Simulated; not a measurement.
An input for the program (Ta3SBr7 (layers cut from the bulk crystal)):

```yaml
crystal:
  lattice:
    - [6.9677561323, 0.0006758079, 0.0]
    - [-3.4844726573, 6.0339105293, 0.0]
    - [0.0, 0.0, 30.1]
  atoms:
    - { symbol: S, position: [0.3556310482, 0.6443689518, 0.4427540215] }
    - { symbol: Br, position: [0.3621912545, 0.1476464251, 0.453756065] }
    - { symbol: Br, position: [0.8523535749, 0.6378087455, 0.453756065] }
    - { symbol: Br, position: [0.8523606638, 0.1476393362, 0.4537533043] }
    - { symbol: Ta, position: [0.2198581253, 0.7801418747, 0.5004988422] }
    - { symbol: Ta, position: [0.627176084, 0.7801413675, 0.500498784] }
    - { symbol: Ta, position: [0.2198586325, 0.372823916, 0.500498784] }
    - { symbol: Br, position: [0.02229874, 0.97770126, 0.5464805061] }
    - { symbol: Br, position: [0.0156077695, 0.4743577109, 0.557244371] }
    - { symbol: Br, position: [0.5256422891, 0.9843922305, 0.557244371] }
    - { symbol: Br, position: [0.5256387583, 0.4743612417, 0.5572459785] }
  periodic: [true, true, false]
kpoints:
  mp_grid: { grid: [3, 3, 1] }
hamiltonian:
  xc: pbesol
scf:
  occupations: { method: fixed }
gw:
  n_empty_bands: 425
  ecut_chi: 28
  qp_bands: [v3, c3]
  qp_kpoints: band_edges
  screening: { model: contour_deformation }
```

```sh
dft run input.yaml --threads 8 --pin off --max-ram 17510MiB --backend cpu --events-out ev --progress --plain --runs-dir out
```

Q: Estimate wall time and host memory on 8 threads of Arm Neoverse V2, shared host.

It took 2.1 min; on shared hardware allow 63 s to 4.2 min. Peak host memory was 8.6 GiB. The sizes that set the cost: 24779 plane waves a state, 3 irreducible k points, 472 bands summed, 379 plane waves in the screening and 9 SCF cycles.

The screening grows as filled bands × empty bands × pairs of k points, times the square of the screening basis for the matrix.

[Paths, hosts, dates, memory and timing lines, banners, echoed tables and standing remarks are left out of the program output.]

[Logs are printed without paths, hosts, clocks, repeated set-up lines and the standing remarks that a program may print on its own settings, such as how far it seeks lower states.]

[Runs of the session that timed out or met a known fault of the program may be left out.]

[Cells called generated may have been cut or substituted from an entry of the Crystallography Open Database or the Materials Project.]

[Hosts, paths, dates, database ids (printed as entryN), source tags and the programs' standing remarks are cut or masked in the printed files.]
